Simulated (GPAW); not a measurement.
# Optical response of Be2C, part 2 of 2

Aim: the dielectric function of Be2C, and the optical constants that follow from it. The cell comes from an older database entry, whose edges can differ from later determinations, mostly by under a per cent.

GPAW 26.7.0; DFT, PBE, plane-wave PAW (GPAW data sets), scalar-relativistic, RPA, optical limit.

So far. Step 2 (Ground state): There is a gap, 1.28 eV on this mesh (points off the mesh can give less), so no carriers' term is needed.

The database entry behind the starting cell differs from later determinations by our own check (0.1 to 0.3 % short, probably kX units), so it need not match the best structure at ambient conditions.

## (4) Dielectric function, RPA

Local fields let the induced charge screen the field inside the cell, which as a rule lowers ε, most along directions where the density is uneven.

This step: DFT, PBE, plane-wave PAW (GPAW data sets), scalar-relativistic, RPA, optical limit (GPAW 26.7.0).

df.py

```python
from gpaw.response.df import DielectricFunction

df = DielectricFunction('full.gpw', frequencies={'type': 'nonlinear', 'domega0': 0.03, 'omega2': 8},
                        ecut=50,
                        eta=0.15,
                        nbands=17,
                        txt='df.txt')
for direction in ['x']:
    df.get_dielectric_function(xc='RPA', direction=direction, filename=f'df_{direction}.csv')
```

Started as:

```sh
$ OMP_NUM_THREADS=1 python df.py
```

Output:

```text
Using integrator: PointIntegrator
NonLinearFrequencyDescriptor(from 0.000 to 50.231 eV, 466 points)
Nonperiodic BCs:  [False False False]
Using integrator: PointIntegrator
NonLinearFrequencyDescriptor(from 0.000 to 50.231 eV, 466 points)
Nonperiodic BCs:  [False False False]

Calculating chi0 body with:
    Ground state adapter containing:
    Number of spins: 1
    Number of kpoints: 4096
    Number of irreducible kpoints: 145
    Number of completely occupied states: 4
    Number of partially occupied states: 4

    Linear response parametrization:
    q_c: [0.0, 0.0, 0.0]
    Number of frequency points: 466
    Planewave cutoff: 50.0
    Number of bands: 17
    Number of planewaves: 15
    Broadening (eta): 0.15

Integrating chi0 body.

Symmetries of q_c:
    Direct symmetries (Uq -> q): 48
    Indirect symmetries (TUq -> q): 0
In total 48 allowed symmetries.

145 groups of equivalent kpoints. 96.4599609375% reduction.

Integral kind: spectral function

Calculating chi0 optical extensions with:
    Ground state adapter containing:
    Number of spins: 1
    Number of kpoints: 4096
    Number of irreducible kpoints: 145
    Number of completely occupied states: 4
    Number of partially occupied states: 4

    Linear response parametrization:
    Number of frequency points: 466
    Planewave cutoff: 50.0
    Number of bands: 17
    Number of planewaves: 15
    Broadening (eta): 0.15
Integrating chi0 head and wings.

Symmetries of q_c:
    Direct symmetries (Uq -> q): 48
    Indirect symmetries (TUq -> q): 0
In total 48 allowed symmetries.

145 groups of equivalent kpoints. 96.4599609375% reduction.

Integral kind: spectral function wings
```

Run time: 4.1 s. Hardware: 1 thread of Intel Xeon Platinum 8375C at 2.90GHz (Ice Lake), shared host; peak memory 0.17 GiB.

Numbers from this step:

| Item | Value |
| --- | --- |
| electronic dielectric constant ε∞, mean over x, y and z (by symmetry where fewer were run) | 6.663 |
| main peak of Im epsilon, first axis | 7.374 eV |

Some rows of df_x.csv (energy; Re and Im without local fields; Re and Im with them):

```text
0.000000, 7.108251, -0.000000, 6.662684, -0.000000
0.555532, 7.143068, 0.018977, 6.693558, 0.016823
1.143969, 7.259404, 0.040977, 6.796629, 0.036278
1.768324, 7.486051, 0.069431, 6.997044, 0.061312
2.431988, 7.879164, 0.111865, 7.343468, 0.098355
3.138794, 8.567322, 0.191672, 7.946399, 0.167295
3.893091, 10.003806, 0.520592, 9.192132, 0.448491
4.699832, 11.200727, 2.275937, 10.220146, 1.939882
5.564682, 13.281032, 4.239772, 12.075747, 3.601860
6.494155, 16.607005, 10.039205, 14.770146, 8.150522
7.495775, 0.845648, 22.917019, 3.889917, 20.631956
8.578281, -4.125182, 9.257986, -3.260583, 9.181731
9.751884, -4.443440, 5.681540, -3.980366, 5.956542
11.028587, -3.591065, 4.349339, -3.082559, 4.650480
12.422601, -3.008806, 2.380844, -2.828019, 2.537048
13.950874, -2.106269, 1.749035, -1.994561, 1.933714
15.633783, -1.480024, 1.014691, -1.423265, 1.158817
17.496047, -0.878993, 0.667210, -0.835797, 0.756342
19.567954, -0.356378, 0.339725, -0.346373, 0.368415
```

Values under the direct gap are tails of Lorentzian lines. Im ε, E ∥ x against photon energy; read off at these points:

```
photon energy (eV)  Im ε, E ∥ x
               0.0            0
               1.0       0.0313
               2.0       0.0726
               3.0        0.149
               4.0        0.609
               5.0         2.89
               6.0         5.10
               7.0         16.3
               7.4         21.3
               8.0         17.3
               9.0         9.24
              10.0         5.78
              11.0         4.69
              12.0         3.53
              13.0         1.84
              14.0         1.89
              15.0         1.07
              16.0        0.932
              17.0        0.635
              18.0        0.541
              19.0        0.473
```

Table of Re ε, E ∥ x by photon energy:

photon energy (eV), Re ε, E ∥ x and a bar from the least value:
```
      0.0        6.7 ##################
      0.5        6.7 ##################
      1.0        6.8 ##################
      1.5        6.9 ##################
      2.0        7.1 ###################
      2.5        7.4 ###################
      3.0        7.8 ####################
      3.5        8.4 #####################
      4.0        9.4 ######################
      4.5       10.0 #######################
      5.0       10.6 ########################
      5.5       11.9 ##########################
      6.0       13.5 ############################
      6.5       14.8 ##############################
      7.0       14.7 ##############################
      7.5        3.8 ##############
      8.0       -5.6 
      8.5       -3.5 ###
      9.0       -1.9 #####
      9.5       -4.8 #
     10.0       -3.4 ###
     10.5       -3.2 ####
     11.0       -3.0 ####
     11.5       -2.9 ####
     12.0       -3.2 ####
     12.5       -2.8 ####
     13.0       -2.3 #####
     13.5       -1.8 ######
     14.0       -2.0 #####
     14.5       -1.8 ######
     15.0       -1.4 ######
     15.5       -1.4 ######
     16.0       -1.3 ######
     16.5       -1.1 #######
     17.0       -0.8 #######
     17.5       -0.8 #######
     18.0       -0.7 #######
     18.5       -0.5 #######
     19.0       -0.5 ########
     19.5       -0.4 ########
```

The refractive index n and extinction k by photon energy:

```
photon energy (eV)      n        k
                 0   2.58        0
                 1   2.60  0.00601
                 2   2.66   0.0136
                 3   2.79   0.0267
                 4   3.08   0.0990
                 5   3.29    0.439
                 6   3.74    0.682
                 7   4.28     1.90
                 8   2.50     3.45
                 9   1.94     2.38
                10   1.28     2.25
                11   1.13     2.08
                12  0.884     2.00
                13  0.563     1.63
                14  0.609     1.55
                15  0.425     1.25
                16  0.388     1.20
                17  0.331    0.962
                18  0.302    0.896
                19  0.309    0.765
```

Values under the direct gap are tails of Lorentzian lines. Table of Im ε, E ∥ x by photon energy; read off at these points:

```
photon energy (eV)  without local fields  with local fields
              0.00                     0                  0
              0.50                0.0170             0.0151
              1.00                0.0353             0.0313
              1.50                0.0563             0.0498
              2.00                0.0823             0.0726
              2.50                 0.117              0.103
              3.00                 0.171              0.149
              3.50                 0.273              0.237
              4.00                 0.708              0.609
              4.50                  2.20               1.88
              5.00                  3.46               2.89
              5.50                  3.74               3.16
              6.00                  6.13               5.10
              6.50                  10.1               8.23
              7.00                  20.5               16.3
              7.32                  24.6               21.2
              7.38                  24.5               21.4
              7.50                  22.9               20.6
              8.00                  16.7               17.3
              8.50                  9.38               9.42
              9.00                  9.16               9.24
              9.50                  7.23               7.60
             10.00                  5.52               5.78
             10.50                  4.74               4.83
             11.00                  4.40               4.69
             11.50                  3.39               3.61
             12.00                  3.26               3.53
             12.50                  2.36               2.54
             13.00                  1.70               1.84
             13.50                  1.93               2.07
             14.00                  1.71               1.89
             14.50                  1.08               1.19
             15.00                 0.976               1.07
             15.50                  1.16               1.30
             16.00                 0.817              0.932
             16.50                 0.648              0.726
             17.00                 0.597              0.635
             17.50                 0.664              0.754
             18.00                 0.483              0.541
             18.50                 0.417              0.450
             19.00                 0.421              0.473
             19.50                 0.339              0.369
```

The reflectivity at normal incidence, E ∥ x has structure finer than the step of the table below, so its rows give means over 0.5 eV, whole bins alone (the curve runs from 0 to 19.9 eV). Peaks (eV: height): 8.15: 59.3, 9.55: 55.2, 12.83: 57.1, 14.49: 58.5, 16.44: 55.7, 18.27: 52.3.

Table of reflectivity at normal incidence, E ∥ x by photon energy; means over each step:

```
photon energy (eV)  reflectivity at normal incidence, E ∥ x (%)
               0.5                                         19.6
               1.0                                         19.8
               1.5                                         20.1
               2.0                                         20.6
               2.5                                         21.4
               3.0                                         22.4
               3.5                                         23.8
               4.0                                         26.0
               4.5                                         27.7
               5.0                                         28.9
               5.5                                         30.9
               6.0                                         34.4
               6.5                                         38.8
               7.0                                         45.5
               7.5                                         51.2
               8.0                                         57.4
               8.5                                         51.3
               9.0                                         47.2
               9.5                                         53.9
              10.0                                         50.5
              10.5                                         49.7
              11.0                                         49.2
              11.5                                         50.4
              12.0                                         52.4
              12.5                                         55.6
              13.0                                         54.9
              13.5                                         48.0
              14.0                                         52.3
              14.5                                         57.4
              15.0                                         51.7
              15.5                                         48.0
              16.0                                         53.7
              16.5                                         55.0
              17.0                                         49.8
              17.5                                         47.2
              18.0                                         51.7
              18.5                                         48.7
              19.0                                         46.3
              19.5                                         46.5
```

From ε follow the optical constants at some laser and lamp lines:

```
wavelength (nm)     n      k  R (%)     1/α
           1064  2.61  0.007   19.9   12 µm
            800  2.63  0.010   20.2  6.5 µm
            633  2.66  0.013   20.6  3.8 µm
            532  2.70  0.017   21.1  2.5 µm
            450  2.75  0.023   21.8  1.6 µm
            248  3.29  0.439   29.2   45 nm
            193  3.90  0.977   37.5   16 nm
```

Below the direct gap, k and the depth come from the tails of the Lorentzian lines, not from transitions.

Rows near the edge hang on the gap, which this functional as a rule makes too small, and phonon-assisted absorption is left out.

## (5) What came out

```yaml
electronic_dielectric_constant_eps_infinity_mean_over_x_y_and_z_by_symmetry_where_fewer_were_run_rpa: 6.66
main_peak_of_im_epsilon_first_axis: 7.37 eV
```

In words: At this level (PBE, RPA) Be2C has ε∞ = 6.66 and n = 2.59 at 1550 nm, and Im ε peaks at 7.4 eV. On the mesh the gap is 1.13 eV and the least direct gap 4.09 eV, so on this mesh the band edges lie at different points. Local fields change the static value along x from 7.11 to 6.66 (-6 %). Distinct maxima of Im ε, read by a parabola through the highest points, lie at 7.37 eV (21), 7.83 eV (20) and 9.16 eV (9.8). Excitons and phonon-assisted transitions are missing; PBE gaps are as a rule too small, which pulls the onset down and ε∞ up. The sum runs over mesh points, so small or evenly spaced maxima can still be ripples of the mesh.

[Machine, clock and banner lines and Python warnings are left out of the logs.]

[Logs are printed without paths, hosts, clocks, repeated set-up lines and the standing remarks that a program may print on its own settings, such as how far it seeks lower states.]

[Hosts, paths, dates, database ids (printed as entryN), source tags and the programs' standing remarks are cut or masked in the printed files.]
